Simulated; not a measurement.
# Pt_Si in Si3N4 (P6_3/m), charge −1, part 2 of 2

Aim: the structure, spin and electronic states of Pt_Si in Si3N4 (P6_3/m) with charge −1. The model is a cell of 126 host atoms with 1 Si taken out and 1 Pt put in.

Plane-wave PAW DFT, PBEsol; relaxation and single points of a defect supercell at fixed charge in a uniform background.

So far: Set-up; Relaxation, PBEsol.

### Step 3. Single point

Level of this step: plane-wave PAW DFT, PBEsol; single point of a charged defect supercell on the structure relaxed with PBEsol; PAW set soft_1.

Defect states can disperse in a cell of this size, so the energy is taken again at a 2×2×2 shifted mesh, on the relaxed structure. This run also reports how far each state near the gap is spread, and the spin density at the nuclei.

The sampling is now a 2×2×2 shifted mesh.

The input, qm1_M1.point/input.yaml:

```yaml
crystal:
  checkpoint: "../qm1_M1.relax.run"
  host: checkpoint
total_charge: -1
basis:
  ecutwfc: 420
  xc_grid: 2
hamiltonian:
  xc: pbesol
  pseudopotentials: { kind: paw, paw: { folder: soft_1 }, xc_functional: pbe }
kpoints:
  mp_grid: { grid: [2, 2, 2], shift: [0.5, 0.5, 0.5] }
magnetization:
  spin_polarized: true
  initial_magnetization: 1
  spin_locking: { lock_magnetization: hard }
scf:
  occupations: { method: fermi_dirac, width: 0.01 }
  max_iter: 80
output:
  forces: true
  eigenvalues: true
  charged_corrections:
    epsilon: [4.29, 4.29, 4.37]
    static_epsilon: [8.29, 8.29, 8.25]
    defect_position: [0.352834, 0.473222, 0.583333]
  eigenstates: { localisation: true }
  populations: true
  efg: {}
checkpoint:
  read: "../qm1_M1.relax.run"
  write: "../qm1_M1.point.run"
  compress: false
  write_wavefunctions: false
  write_every: 100000
```

Started as:

```
$ dft run input.yaml --threads 4 --pin off --max-ram 15073MiB --backend cpu --events-out ev --progress --plain --runs-dir out
```

Numbers of over 12 decimals in the logs are rounded to 6 here.

Output:

```text
[...]
crystal.checkpoint: the structure is that of <dir>, a `relax` run, at its step 17: its result, under pbesol at a charge of -1 e; 126 atoms read, 0 with a starting moment; crystal.structure_sha256 for this input is
Pt: output.efg is read without spin–orbit coupling, which moves field gradients at and beside such atoms by some per cent and up to a factor of two; PAW files take it under magnetization.noncollinear and magnetization.spin_orbit
[...]
Crystal: 126 atoms, lattice volume = 1318.628 Å³
Basis set: ecut = 420 eV, 25805 PW (Γ), exchange–correlation on 180×180×120 points (8 copies of the dense FFT grid, shifted against one another)
Bands: 422, of which v1, the nominal top of the filled ones, is band 296 counted from 1 (295 counted from 0)
Symmetry: 1 space group operations
[...]
k-points: 4 of 8 (time reversal used)
[...]
Stability of the state it starts from, as read at its close in the collinear treatment: not read negative (Ritz values of 1 − χ₀K, real part plus size of imaginary part, from 1.1 to 1.5, by its mixing steps under no symmetry); [...]
Starting moments: Σ|m| = 1 μB on 126 of 126 sites; this step starts from the density that it was given
[...]
iter 1 solved again at ethr=5.19e-8 eV; its pass at ethr=3.10e-3 eV (dr2=3.07e-4 eV) is discarded
[...]
SCF iter   5: F=-72710.241234 eV  HF=-72710.241234 eV  |F-HF|=7.92e-9  |Δ(HF+E_count)|=   2.30e-8  Δρ=4.89e-7 (↑4.43e-7 ↓4.89e-7)  dr2=1.46e-8  dr2_m=1.66e-10  M=1.000 μB ∫|m|=1.062 μB  ethr=9.53e-12  ⟨swp⟩=3.1  Hψ=8007  notcnv=0
SCF 1 converged in 5 iterations: F = -72710.241234 eV  dr2 = 1.46e-8
[...]
SCF converged after 5 iterations
Magnetization: 1.0000 μB (296.0000 up, 295.0000 down)
Absolute magnetization: 1.0629 μB (∫|ρ↑−ρ↓|, with the PAW one-centre terms)
[...]
Per-site moments (μB) at R_I (Å): [(2.5704084430666668e-5, 0.712643), (0.0019684, 0.690206), (0.00010317, 0.711298), [... 123 left out ...]
Free energy (F): -72710.241234 eV
[...]
Internal energy: -72710.241234 eV  (E = F + TS)
E sigma→0 (E₀):  -72710.241234 eV
Fermi energy:    9.872654 (↑ 10.066155, ↓ 9.774577) eV
[...]
--- Forces (eV/Å), atoms counted from 1 ---
  atom   1  Si     0.00297243    -0.00355935     0.00073224
  atom   2  Si    -0.00020414    -0.00843477    -0.00029757
  [... 41 atoms left out ...]
  atom  44  Pt    -0.00246654     0.00675763     0.00008321
  [... 4 atoms left out ...]
  atom  49  Si    -0.00115742     0.00056993    -0.00592515
  [... 12 atoms left out ...]
  atom  62  N      0.00428420     0.00734400     0.00134063
  [... 4 atoms left out ...]
  atom  67  N     -0.00037605     0.00099085     0.00192759
  [... 3 atoms left out ...]
  atom  71  N      0.00020221    -0.00077136     0.00893508
  [... 11 atoms left out ...]
  atom  83  N      0.00127397    -0.01504457    -0.00301286
  [... 2 atoms left out ...]
  atom  86  Si    -0.00321825    -0.00293926     0.00019786
  [... 4 atoms left out ...]
  atom  91  Si     0.00329678     0.00126843     0.00116424
  [... 21 atoms left out ...]
  atom 113  N      0.00078493    -0.00682484    -0.00688577
  [... 13 atoms left out ...]
  max |Σ_I F_I| component: 1.05e-5 eV/Å
--- PAW observables at the nuclei: V_zz in 10²¹ V/m², potentials from the cell's mean, atoms counted from 1 ---
  [... 2 lines on atoms farther from the defect left out ...]
  atom   2  Si V_zz =    -2.525374   η = 0.2137   by run symmetry: allowed
            electrostatic potential = -1360.543236 V   contact ρ = 12820.651536 e/Å³   contact ρ_s (e/Å³): all electrons -0.047313, valence -0.042843
  [... 82 lines on atoms farther from the defect left out ...]
  atom  44  Pt V_zz =   +48.137090   η = 0.7023   by run symmetry: allowed
[...]
atom  49  Si V_zz =    -1.898694   η = 0.6983   by run symmetry: allowed
[...]
atom  62  N  V_zz =    -3.715718   η = 0.5781   by run symmetry: allowed
[...]
atom  67  N  V_zz =    -7.093290   η = 0.7479   by run symmetry: allowed
[...]
atom  71  N  V_zz =    -4.673426   η = 0.6118   by run symmetry: allowed
[...]
atom  83  N  V_zz =    -2.776518   η = 0.4244   by run symmetry: allowed
[...]
atom  86  Si V_zz =    -2.156364   η = 0.7593   by run symmetry: allowed
[...]
atom  91  Si V_zz =    -1.947184   η = 0.6235   by run symmetry: allowed
[...]
atom 113  N  V_zz =    -3.203210   η = 0.5528   by run symmetry: allowed
[...]
F Makov-Payne    = n/a  (the rows are of the electrons' constant alone; dft place-levels tells what screens the charge)
[...]
--- Band table (eV; the first three rows and the last of 8) ---
[...]
[... further k-points left out ...]
--- Löwdin populations: 126 sites ---
  site symbol       q [e]    m [muB]
     0     Si      2.6513     0.0000
     1     Si      2.6742     0.0044
  [... 41 atoms left out ...]
    43     Pt     16.9605     0.4393
  [... 4 atoms left out ...]
    48     Si      2.6672     0.0006
  [... 12 atoms left out ...]
    61      N      5.8960     0.0541
  [... 4 atoms left out ...]
    66      N      5.8345     0.0530
  [... 3 atoms left out ...]
    70      N      5.9002     0.2491
  [... 11 atoms left out ...]
    82      N      5.8526     0.0194
  [... 2 atoms left out ...]
    85     Si      2.7182     0.0136
  [... 4 atoms left out ...]
    90     Si      2.6657     0.0041
  [... 21 atoms left out ...]
   112      N      5.8971     0.0133
  [... 13 atoms left out ...]
  spilling = 0.013944 (of n_electrons = 591.000000)
```

Run time: 8.9 min. Hardware: 4 threads of Arm Neoverse V1, shared host; peak memory 10 GiB; 33 min of CPU time.

Under PBEsol at a 2×2×2 shifted mesh the largest force component on this structure is 0.02 eV/Å.

From eigenstates.tsv, first k-point; energies on the run's zero. The participation number counts the atoms that a state is spread over, of 126; bands count from 0.

```tsv
spin	band	energy (eV)	occupation	participation	largest share on	share
down	289	7.902	1.00	48.3	N105	0.05
down	290	7.997	1.00	41.9	N106	0.07
down	291	8.048	1.00	27.2	N71	0.11
down	292	8.272	1.00	7.3	Pt44	0.29
down	293	8.511	1.00	6.9	Pt44	0.29
down	294	9.399	1.00	5.1	Pt44	0.38
down	295	10.152	0.00	4.2	Pt44	0.44
down	296	10.709	0.00	5.0	Pt44	0.41
down	297	12.759	0.00	89.9	Si59	0.03
down	298	12.842	0.00	93.4	Si98	0.02
down	299	12.922	0.00	85.2	Si97	0.03
up	290	7.979	1.00	42.1	N71	0.07
up	291	8.012	1.00	42.7	N71	0.06
up	292	8.180	1.00	8.9	Pt44	0.24
up	293	8.410	1.00	7.6	Pt44	0.27
up	294	9.290	1.00	5.3	Pt44	0.37
up	295	9.596	1.00	4.8	Pt44	0.40
up	296	10.539	0.00	5.0	Pt44	0.41
up	297	12.757	0.00	89.7	Si59	0.03
up	298	12.838	0.00	93.5	Si14	0.02
up	299	12.917	0.00	85.5	Si97	0.03
up	300	13.030	0.00	61.4	Si56	0.04
```

Under PBEsol at the first k-point of a 2×2×2 shifted mesh, the highest filled state is spin up, spread over 5 of 126 atoms, and the lowest empty one, 0.56 eV above it, is spin down, spread over 4 of 126 atoms.

Löwdin populations of the atoms near the centre, and their excess over far atoms of the same element, which can also hold differences between inequivalent host sites (the log counts sites from 0):

```tsv
atom	distance from the centre (Å)	electrons	excess
Pt44	0.41	16.961	-
N67	1.73	5.835	-0.074
N71	1.93	5.900	-0.008
N113	2.07	5.897	-0.011
N62	2.15	5.896	-0.012
N83	2.87	5.853	-0.055
Si2	2.90	2.674	0.025
Si86	2.92	2.718	0.069
```

The largest moments in the atoms' spheres: Pt44 0.33, N71 0.14, N62 0.04, N67 0.03, N104 0.03, N83 0.02 μB.

Isotropic hyperfine couplings from the contact spin densities (Fermi contact term with core polarisation, no dipolar part), the largest:

```tsv
atom	isotope	distance from the centre (Å)	contact spin density (e/Å³)	A (MHz)
Pt44	195Pt	0.41	-2.50	-361.7
N71	14N	1.93	0.823	39.4
N67	14N	1.73	0.231	11.0
N104	14N	3.28	0.159	7.6
Si47	29Si	3.11	-0.0557	7.3
Si52	29Si	3.17	0.0528	-7.0
Si2	29Si	2.90	-0.0473	6.2
N83	14N	2.87	0.121	5.8
N29	14N	4.46	0.114	5.4
Si91	29Si	3.05	0.0384	-5.1
```

From the caveats of place-levels on the PBEsol run of this state at a 2×2×2 shifted mesh, each cut to its opening words:

- charge −1 (1 μB): it parts from the run at its places by a charge that spreads by about 1.5 Å along one vector (1.5 Å or more is wide), by the spins about the atoms, where the [...]
- charge −1 (1 μB): flagged: stability check not made

### Step 4. Outcome

- charge: −1
- total moment: 1.00 μB, locked in the input
- energy gained in the first finished relaxation of this state as set up: 10.68 eV, from the randomly displaced start
- largest displacement from the ideal sites: 0.50 Å
- neighbours of Pt44: N 1.96, N 2.00, N 2.06, N 2.11, N 2.53, Si 2.76, Si 2.76 Å
- correction by place-levels, image charge and alignment (PBEsol): 0.02 eV
- move of Pt44 off its site: 0.42 Å
- highest filled state at the first k-point: spin up, spread over 5 of 126 atoms
- lowest empty state at the first k-point: 0.56 eV above it, spin down, spread over 4 of 126 atoms
- largest moment in an atom's sphere: 0.33 μB on Pt44
- largest contact hyperfine coupling: -362 MHz (195Pt, Pt44)

**Reading.** At charge −1 the cell relaxes by 10.68 eV from its start (a figure that depends in part on that start) in its first finished relaxation; after the last one (PBEsol) atoms stand up to 0.50 Å from the ideal sites; at the first k-point the highest filled state is spread over 5 of 126 atoms and the lowest empty one lies 0.56 eV above it. place-levels (PBEsol) holds charge −1 at 1 μB, and puts (0/−1) at 1.51 eV and (−1/−2) at 2.33 eV above the valence top, with a gap of 4.19 eV. The energy fell by 10.683 eV from the randomly displaced start; against the sites as typed, N62 ends farthest off, by 0.50 Å, once the mean shift is taken out. Against a neutral run at the same places, place-levels reads the difference in charge as wide (1.53 Å where it is widest against the cell, wide from 1.51 Å); the carrier so read can be that of either run. Keep in mind: the images are only 8.7 Å apart; PBEsol makes the gap too small and tends to spread out bound carriers; spin–orbit coupling, which can matter with heavy atoms, is left out.

[Logs are printed without paths, hosts, clocks, repeated set-up lines and the standing remarks that a program may print on its own settings, such as how far it seeks lower states.]

[Hosts, paths, dates, database ids (printed as entryN), source tags and the programs' standing remarks are cut or masked in the printed files.]

[A defect's name tells the site on which it was built; relaxed atoms can leave that site.]

[For some hosts the program warned that the k-mesh of the response run may be too coarse for force constants and the static dielectric constant; such warnings are not shown here.]
